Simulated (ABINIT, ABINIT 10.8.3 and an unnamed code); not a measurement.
# Excitons of SnSe2 (P-3m1): kernels and approximations

Wanted: excitons and ε₂ of SnSe2 (P-3m1), with cost.

Program: ABINIT 10.8.3 and the unnamed code. Level of theory: PBE and many-body steps on it, plane waves. Results are calculated unless marked as measured.

## Step 1: The starting structure

Symmetry: P-3m1, No. 164, trigonal system. The conventional cell has a = 3.811 Å, b = 3.811 Å, c = 6.136 Å, α = 90.00°, β = 90.00°, γ = 120.00°. Nearest to Sn lie 6 Se at 2.68 Å. Nearest to Se lie 3 Sn at 2.68 Å. Farther neighbours and most contacts between anions are not listed.

Coordinates:

```cif
data_structure
_symmetry_space_group_name_H-M 'P-3m1'
_symmetry_Int_Tables_number 164
_cell_length_a 3.8110
_cell_length_b 3.8110
_cell_length_c 6.1360
_cell_angle_alpha 90.000
_cell_angle_beta 90.000
_cell_angle_gamma 120.000
_cell_volume 77.18
loop_
_atom_site_label
_atom_site_type_symbol
_atom_site_symmetry_multiplicity
_atom_site_Wyckoff_symbol
_atom_site_fract_x
_atom_site_fract_y
_atom_site_fract_z
_atom_site_occupancy
Sn1 Sn 1 a 0.00000 0.00000 0.00000 1
Se1 Se 2 d 0.33333 0.66667 0.24900 1
```

The cell and positions come from the Crystallography Open Database and are kept as given unless a step says otherwise.

## Step 2: Empty states on the mesh, 3×3×2 mesh, 202 bands

This step: ABINIT 10.8.3; DFT, PBE, plane waves, norm-conserving pseudopotentials.

The sums over transitions need many empty states on a uniform mesh; this step solves for them.

run.abi

```
acell 3*1.0 Angstrom
rprim 
  3.810999999987 0.000000000003 0.000000000000
  -1.905499999996 3.300422813810 0.000000000000
  0.000000000000 0.000000000000 6.136000000000
ntypat 2
znucl 50 34
natom 3
typat 1 2 2
xred 
  0.000000000000 0.000000000000 0.000000000000
  0.333333333333 0.666666666667 0.249000000000
  0.666666666667 0.333333333333 0.751000000000
pp_dirpath "pseudos"
pseudos "Sn.upf, Se.upf"
ecut 48
ngkpt 3 3 2
nshiftk 1
shiftk 0 0 0
kptopt 1
chksymbreak 0
iscf -2
irdden 1
istwfk *1
nband 202
nbdbuf 18
tolwfr 1e-09
nstep 60
prtvol 0
indata_prefix "in"
outdata_prefix "out"
tmpdata_prefix "tmp"
```

Run with:

```
OMP_NUM_THREADS=1 mpirun -n 8 abinit run.abi > log
```

Numbers of over 12 decimals in the logs are rounded to 6 here.

Log:

```text
.Version 10.8.3 of ABINIT. v10.8.2 released Aug 2026.

 Symmetries : space group P-3 m 1 (#164); Bravais hP (primitive hexag.)
[... echo of the input left out ...]
== DATASET  1 ==================================================================
-   mpi_nproc: 8, omp_nthreads: 1 (-1 if OMP is not activated)
-    --> not optimal distribution: autoparal keyword recommended in input file <--

--- !DatasetInfo
iteration_state: {dtset: 1, }
dimensions: {natom: 3, nkpt: 6, mband: 202, nsppol: 1, nspinor: 1, nspden: 1, mpw: 8305, }
cutoff_energies: {ecut:  48.0, pawecutdg:  -1.0, }
[...]
3.29813    3.29813    3.32057    3.32057    3.40227    3.43908    3.43908    3.44552
   3.47433    3.47814    3.47816    3.48295    3.49134    3.49153    3.50538    3.53928
   3.54773    3.55893
 prteigrs : prtvol=0 or 1, do not print more k-points.

== END DATASET(S) ==============================================================
================================================================================

 -outvars: echo values of variables after computation  --------
            nband         202
             nkpt           6
          spgroup         164
 [... the other variables as echoed above ...]

 Calculation completed.
```

The job ended after 2 min (8 MPI ranks of Intel Xeon Platinum 8259CL at 2.50GHz (Skylake/Cascade Lake), shared host; peak memory 0.94 GiB).

Numbers from this step:

```
gap                                                           : 1.100 eV
k of the valence top                                          : 0, 0, 0
k of the conduction bottom                                    : 0, 0, 0
least direct gap                                              : 1.100 eV
k points computed                                             : 6
lowest point of the top converged band, above the valence top : 80.1435 eV
```

On this mesh the gap is 1.100 eV.

The density comes from a self-consistent run that is not shown.

## Step 3: Screening, 3×3×2 mesh, 184 bands, screening to 149.7 eV

The RPA dielectric matrix is built and inverted for each q.

This step: RPA screening on PBE, plane waves, norm-conserving pseudopotentials.

run.abi, as its differences from that of step 2:

```diff
@@ -21,10 +21,11 @@
 chksymbreak 0
-iscf -2
-irdden 1
 istwfk *1
-nband 202
-nbdbuf 18
-tolwfr 1e-09
-nstep 60
-prtvol 0
+occopt 1
+irdwfk 1
+optdriver 3
+nband 184
+ecuteps 5.5
+inclvkb 2
+awtr 1
+symchi 1
 indata_prefix "in"
```

Log:

```text
.Version 10.8.3 of ABINIT. v10.8.2 released Aug 2026.

 Symmetries : space group P-3 m 1 (#164); Bravais hP (primitive hexag.)
[... echo of the input left out ...]
== DATASET  1 ==================================================================
-   mpi_nproc: 8, omp_nthreads: 1 (-1 if OMP is not activated)

--- !DatasetInfo
iteration_state: {dtset: 1, }
dimensions: {natom: 3, nkpt: 6, mband: 184, nsppol: 1, nspinor: 1, nspden: 1, mpw: 8305, }
cutoff_energies: {ecut:  48.0, pawecutdg:  -1.0, }
[...]
--------------------------------------------------------------------------------
[... chi0 elements left out ...]
 For q-point:  0.000010 0.000020 0.000030
  dielectric constant =  19.5548
  dielectric constant without local fields =  22.2807

  Average fulfillment of the sum rule on Im[epsilon] for q-point    1 :     44.93  [%]
[... wings left out ...]
  q-point number  2        q = ( 0.333333, 0.000000, 0.000000) [r.l.u.]
--------------------------------------------------------------------------------
[... chi0 elements left out ...]
  Average fulfillment of the sum rule on Im[epsilon] for q-point    2 :     47.77  [%]

 [... 4 further q-points ...]
```

Elapsed: 76 s, on 8 MPI ranks; peak memory 2.4 GiB; 10 min of CPU time.

Numbers from this step:

* ε∞ with local fields, on this mesh, along the program's q direction: 19.55
* the same without local fields: 22.28
* plasma frequency: 35.36 eV
* plane waves in the screening matrix: 313

Local fields lower ε∞ by 12 %. On a Γ-centred mesh this coarse the value itself is usually too large, while a short band sum pulls it down.

## Step 4: Self-energy, 3×3×2 mesh, 184 bands, screening to 149.7 eV

The self-energy is evaluated for the states that the input lists, and the levels follow from it, in one-shot runs by the linearised quasiparticle equation.

This step: G0W0 on PBE, plane waves, norm-conserving pseudopotentials.

run.abi, as its differences from that of step 3:

```diff
@@ -24,8 +24,15 @@
 irdwfk 1
-optdriver 3
+optdriver 4
 nband 184
+gwcalctyp 0
+ecutsigx 48
+symsigma 1
+nkptgw 1
+kptgw 
+  0.0000000000 0.0000000000 0.0000000000
+bdgw 
+  33 37
 ecuteps 5.5
-inclvkb 2
-awtr 1
-symchi 1
+irdscr 1
+ppmodel 1
 indata_prefix "in"
```

Log:

```text
.Version 10.8.3 of ABINIT. v10.8.2 released Aug 2026.

 Symmetries : space group P-3 m 1 (#164); Bravais hP (primitive hexag.)
[... echo of the input left out ...]
== DATASET  1 ==================================================================
-   mpi_nproc: 8, omp_nthreads: 1 (-1 if OMP is not activated)

--- !DatasetInfo
iteration_state: {dtset: 1, }
dimensions: {natom: 3, nkpt: 6, mband: 184, nsppol: 1, nspinor: 1, nspden: 1, mpw: 8305, }
cutoff_energies: {ecut:  48.0, pawecutdg:  -1.0, }
[...]
35   5.637 -14.683 -16.739   1.711   0.791  -0.264 -14.955  -0.273   5.364
       36   6.737 -13.871 -10.050  -3.426   0.809  -0.236 -13.551   0.320   7.057
       37   8.603 -11.502  -7.047  -4.204   0.814  -0.229 -11.298   0.204   8.807

== END DATASET(S) ==============================================================
================================================================================

 -outvars: echo values of variables after computation  --------
           etotal      0.0000000000E+00
            nband         184
             nkpt           6
          spgroup         164
 [... the other variables as echoed above ...]

 Calculation completed.
```

Elapsed: 10 s, on 8 MPI ranks; peak memory 1.8 GiB; 78 s of CPU time.

This step gave:

```
G0W0 gap on the points computed              : 1.693 eV
starting gap on the mesh                     : 1.100 eV
k of the valence top                         : 0, 0, 0
k of the conduction bottom                   : 0, 0, 0
least direct G0W0 gap on the computed points : 1.693 eV
```

The gap on the mesh goes from 1.10 eV to 1.69 eV, a correction of +0.59 eV.

The gap opens by 0.593 eV; the next steps shift the empty bands rigidly by 0.593 eV.

## Step 5: Excitons

Light makes an electron and a hole together. The Bethe-Salpeter equation adds their screened attraction and their exchange, in a window of bands around the gap.

This step: Bethe-Salpeter equation on PBE with a scissors shift, plane waves, norm-conserving pseudopotentials.

run.abi, as its differences from that of step 4:

```diff
@@ -24,15 +24,17 @@
 irdwfk 1
-optdriver 4
-nband 184
-gwcalctyp 0
-ecutsigx 48
-symsigma 1
-nkptgw 1
-kptgw 
-  0.0000000000 0.0000000000 0.0000000000
-bdgw 
-  33 37
-ecuteps 5.5
+optdriver 99
+bs_calctype 1
+mbpt_sciss 0.593 eV
+bs_loband 31
+nband 39
+bs_exchange_term 1
+bs_coulomb_term 11
+bs_coupling 0
+bs_algorithm 1
+bs_freq_mesh 0 8 0.05 eV
+zcut 0.15 eV
+ecuteps 4
+ecutwfn 24
+inclvkb 2
 irdscr 1
-ppmodel 1
 indata_prefix "in"
```

Log:

```text
.Version 10.8.3 of ABINIT. v10.8.2 released Aug 2026.

 Symmetries : space group P-3 m 1 (#164); Bravais hP (primitive hexag.)
[... echo of the input left out ...]
== DATASET  1 ==================================================================
-   mpi_nproc: 8, omp_nthreads: 1 (-1 if OMP is not activated)

--- !DatasetInfo
iteration_state: {dtset: 1, }
dimensions: {natom: 3, nkpt: 6, mband: 39, nsppol: 1, nspinor: 1, nspden: 1, mpw: 2946, }
cutoff_energies: {ecut:  24.0, pawecutdg:  -1.0, }
electrons: {nelect:   7.00000000E+01, charge:   0.00000000E+00, occopt:   1.00000000E+00, tsmear:   1.00000000E-02, }

 Exciton: Calculation of dielectric properties by solving the Bethe-Salpeter equation
 in frequency domain and reciprocal space on a transitions basis set.
 Based on a program developed by L. Reining, V. Olevano, F. Sottile,
 S. Albrecht, and G. Onida. Incorporated in ABINIT by M. Giantomassi.

.Using double precision arithmetic ; gwpc =  8

[... cell and pseudopotentials left out ...]
--------------------------------------------------------------------------------

 ==== K-mesh for the wavefunctions ====
 Number of points in the irreducible wedge :     6
[... list of points left out ...]
 Together with 12 symmetry operations and time-reversal symmetry
 yields    18 points in the full Brillouin Zone.

 ==== Q-mesh for the screening function ====
 Number of points in the irreducible wedge :     6
[... list of points left out ...]
 Together with 12 symmetry operations and time-reversal symmetry
 yields    18 points in the full Brillouin Zone.

 vcoul_init : cutoff-mode = AUXILIARY_FUNCTION
 q-points for optical limit:   1
     1)      0.000010    0.000020    0.000030
 setmesh: FFT mesh size selected  =    20x   20x   36
          total number of points  =        14400

 ==== Fundamental parameters for the solution of the Bethe-Salpeter equation: ====
 Algorithm: Direct diagonalization.
 Dimension of the v, W matrices,  npweps  = 197
 Cutoff for the wavefunctions,    npwwfn  = 2875
 Number of k-points in the IBZ,   nkibz   = 6
 Highest empty band included,     nband   = 39
 === Spin UP ===
 Number of resonant transitions          360
 Lowest occupied state                   31
 Highest occupied state                  35
 Lowest unoccupied state                 36
 Highest unoccupied state                39
 Minimum frequency [eV]           Emin    =   0.00
 Maximum frequency [eV]           Emax    =   8.00
 Frequency step [eV]              dE      =   0.05
 Lorentzian broadening [eV]       eta     =   0.15
 RPA L0 with KS energies and KS wavefunctions
 Scissors operator energy [eV] =          0.59
 Local fields effects (v term) included
 Excitonic effects (W term) included
 Full W_GG' included
 W is read from an external SCR file
 Resonant-only calculation (Hermitian case)

 Calculating epsilon_Macro(q-->0,w), along the following directions:
 q = (  0.992633  0.000000  0.000000) [r.l.u.]
 q = (  0.000000  0.992633  0.000000) [r.l.u.]
 q = (  0.000000  0.000000  1.845459) [r.l.u.]
 q = (  1.146194 -0.573097  0.000000) [r.l.u.]
 q = (  0.000000  0.992633  0.000000) [r.l.u.]
 q = (  0.000000  0.000000  1.845459) [r.l.u.]
 Number of electrons calculated from density =   69.5186; Expected =   70.0000
 average of density, n =  0.133478
 r_s =    1.2139
 omega_plasma =   35.2420 [eV]

. Writing resonant excitonic Hamiltonian on file out_BSR; file size=   0.00 [Gb].
 Direct diagonalization of the resonant excitonic Hamiltonian, Matrix size= 360
. Using LAPACK sequential version.
 Excitonic eigenvalues in eV up to n=   32
   1.58173   1.90277   1.90577   2.00731   2.08251   2.10146   2.15511   2.15536
   2.18599   2.22183   2.22296   2.26229   2.32056   2.32079   2.32665   2.33300
   2.33350   2.45396   2.46439   2.54921   2.55027   2.55715   2.57447   2.85644
   2.86075   2.86900   2.88258   2.89577   2.90053   3.13508   3.13512   3.30796

 First excitonic eigenvalue=    1.58 [eV]
 Last  excitonic eigenvalue=   13.39 [eV]

 GW  direct gap       1.69  0.00 [eV]
 EXC direct gap       1.58  0.00 [eV]
 EXC binding energy   0.11  0.00 [eV]

 Excitonic eigenvalues up to the GW energy gap [eV]
  1 (  1.58  0.00)

 Macroscopic dielectric function:
 omega [eV] <KS_RPA_nlf>  <GW_RPA_nlf>  <BSE>
   0.0000  21.4484   0.0000  17.2058   0.0000  18.2108   0.0000
   0.0500  21.4627   0.0903  17.2111   0.0328  18.2174   0.0408
   0.1000  21.5056   0.1821  17.2273   0.0659  18.2374   0.0820
   0.1500  21.5779   0.2771  17.2542   0.0994  18.2709   0.1238
   0.2000  21.6806   0.3770  17.2922   0.1337  18.3181   0.1665
   0.2500  21.8154   0.4839  17.3415   0.1688  18.3794   0.2105
   0.3000  21.9844   0.6002  17.4024   0.2052  18.4552   0.2563
   0.3500  22.1906   0.7290  17.4754   0.2431  18.5461   0.3042
   0.4000  22.4375   0.8743  17.5609   0.2828  18.6529   0.3547
   0.4500  22.7298   1.0411  17.6596   0.3248  18.7764   0.4083

 Writing KS-RPA macroscopic dielectric function without local fields to file: out_RPA_NLF_MDF
 Writing GW-RPA macroscopic dielectric function without local fields to file: out_GW_NLF_MDF
 Writing EXC Macroscopic dielectric function to file: out_EXC_MDF

== END DATASET(S) ==============================================================
================================================================================

 -outvars: echo values of variables after computation  --------
           etotal      0.0000000000E+00
            nband          39
             nkpt           6
          spgroup         164
 [... the other variables as echoed above ...]

 Calculation completed.
```

Elapsed: 8.8 s, on 8 MPI ranks; peak memory 0.85 GiB.

This step gave:

```
direct gap of the transition levels                            : 1.693 eV
transitions in the window                                      : 360
first strong exciton (over a fiftieth of the strongest listed) : 1.582 eV
lowest state                                                   : 1.582 eV
binding of the lowest state below the direct gap               : 0.1113 eV
Coulomb term of one mesh cell                                  : 0.1874 eV
```

The binding is 0.59 times the screened Coulomb term of one mesh cell (0.19 eV), so it is not shown settled.

The lowest state lies at 1.582 eV, 0.111 eV under the direct gap.

Lines within 3 meV are set at the lowest of them, and the highest group, which the list may cut short, is left out. Lines of the exciton spectrum (strongest = 100):

| position (eV) | lines merged | oscillator strength, relative |
| --- | --- | --- |
| 1.582 | 1 | 45 |
| 1.903 | 2 | 0.2 |
| 2.007 | 1 | 0.0 |
| 2.083 | 1 | 0.0 |
| 2.102 | 1 | 0.9 |
| 2.155 | 2 | 2.6 |
| 2.186 | 1 | 0.1 |
| 2.222 | 2 | 100 |
| 2.262 | 1 | 3.0 |
| 2.321 | 2 | 0.0 |
| 2.327 | 1 | 1.3 |

The ε₂ has structure finer than the step of the table below, so its rows give means over 0.2 eV, whole bins alone (the curve runs from 0 to 7.95 eV). Peaks (eV: height): BSE 1.60: 17.2, 2.25: 38.5, 3.50: 34.2, 4.55: 22.4, 5.55: 12.4; no electron-hole interaction 1.70: 18.1, 2.40: 33.5, 4.00: 28.7, 4.80: 25.9, 5.65: 25.7; Kohn-Sham, no shift 1.10: 18.0, 1.80: 33.6, 3.40: 28.7, 4.20: 25.9, 5.05: 25.7.

Mean over the three Cartesian directions of q; broadening 0.15 eV; transition window only. Limits: finite bands, cutoff and mesh; no spin-orbit coupling; coarse k mesh; exciton not shown settled in the k mesh. The ε₂ by photon energy; means over each step:

| photon energy (eV) | BSE | no electron-hole interaction | Kohn-Sham, no shift |
| --- | --- | --- | --- |
| 0.2 | 0.167 | 0.134 | 0.382 |
| 0.4 | 0.357 | 0.285 | 0.891 |
| 0.6 | 0.601 | 0.473 | 1.81 |
| 0.8 | 0.961 | 0.739 | 4.27 |
| 1.0 | 1.60 | 1.18 | 12.6 |
| 1.2 | 3.07 | 2.07 | 13.6 |
| 1.4 | 8.07 | 4.59 | 8.28 |
| 1.6 | 15.5 | 13.1 | 15.3 |
| 1.8 | 10.3 | 13.4 | 29.8 |
| 2.0 | 15.5 | 8.39 | 16.1 |
| 2.2 | 34.5 | 16.0 | 8.43 |
| 2.4 | 21.5 | 29.8 | 6.27 |
| 2.6 | 10.7 | 15.8 | 5.27 |
| 2.8 | 7.53 | 8.32 | 7.50 |
| 3.0 | 7.27 | 6.28 | 14.4 |
| 3.2 | 10.5 | 5.32 | 25.3 |
| 3.4 | 24.3 | 7.71 | 27.8 |
| 3.6 | 30.7 | 14.7 | 18.4 |
| 3.8 | 25.6 | 25.6 | 18.7 |
| 4.0 | 17.0 | 27.7 | 20.1 |
| 4.2 | 13.4 | 18.1 | 23.7 |
| 4.4 | 17.7 | 19.0 | 15.5 |
| 4.6 | 19.9 | 20.1 | 14.0 |
| 4.8 | 10.8 | 23.7 | 14.4 |
| 5.0 | 9.65 | 15.3 | 22.8 |
| 5.2 | 7.63 | 14.1 | 18.1 |
| 5.4 | 10.4 | 14.5 | 10.2 |
| 5.6 | 11.4 | 23.1 | 9.89 |
| 5.8 | 6.96 | 17.7 | 8.02 |
| 6.0 | 4.74 | 10.2 | 5.98 |
| 6.2 | 3.56 | 9.91 | 5.36 |
| 6.4 | 4.68 | 7.90 | 5.45 |
| 6.6 | 6.10 | 5.99 | 7.10 |
| 6.8 | 5.33 | 5.35 | 5.01 |
| 7.0 | 5.31 | 5.48 | 2.36 |
| 7.2 | 4.33 | 7.16 | 2.26 |
| 7.4 | 2.32 | 4.87 | 2.46 |
| 7.6 | 2.11 | 2.33 | 1.82 |
| 7.8 | 2.63 | 2.28 | 1.54 |

(Part 1 of 3 ends here.)

[Paths, hosts, dates, memory and timing lines, banners, echoed tables and standing remarks are left out of the program output.]

[Logs are printed without paths, hosts, clocks, repeated set-up lines and the standing remarks that a program may print on its own settings, such as how far it seeks lower states.]

[Runs of the session that timed out or met a known fault of the program may be left out.]

[Hosts, paths, dates, database ids (printed as entryN), source tags and the programs' standing remarks are cut or masked in the printed files.]

[G0W0 gaps are taken among the corrected bands and points alone; a level outside them can change the order at an edge.]

[Where the unnamed code stands beside ABINIT at settings called matched, ABINIT's density can come from a denser mesh and the files from another edition; pairs whose starting gaps differed by over 0.03 eV were left out, so agreement reads better than it is.]
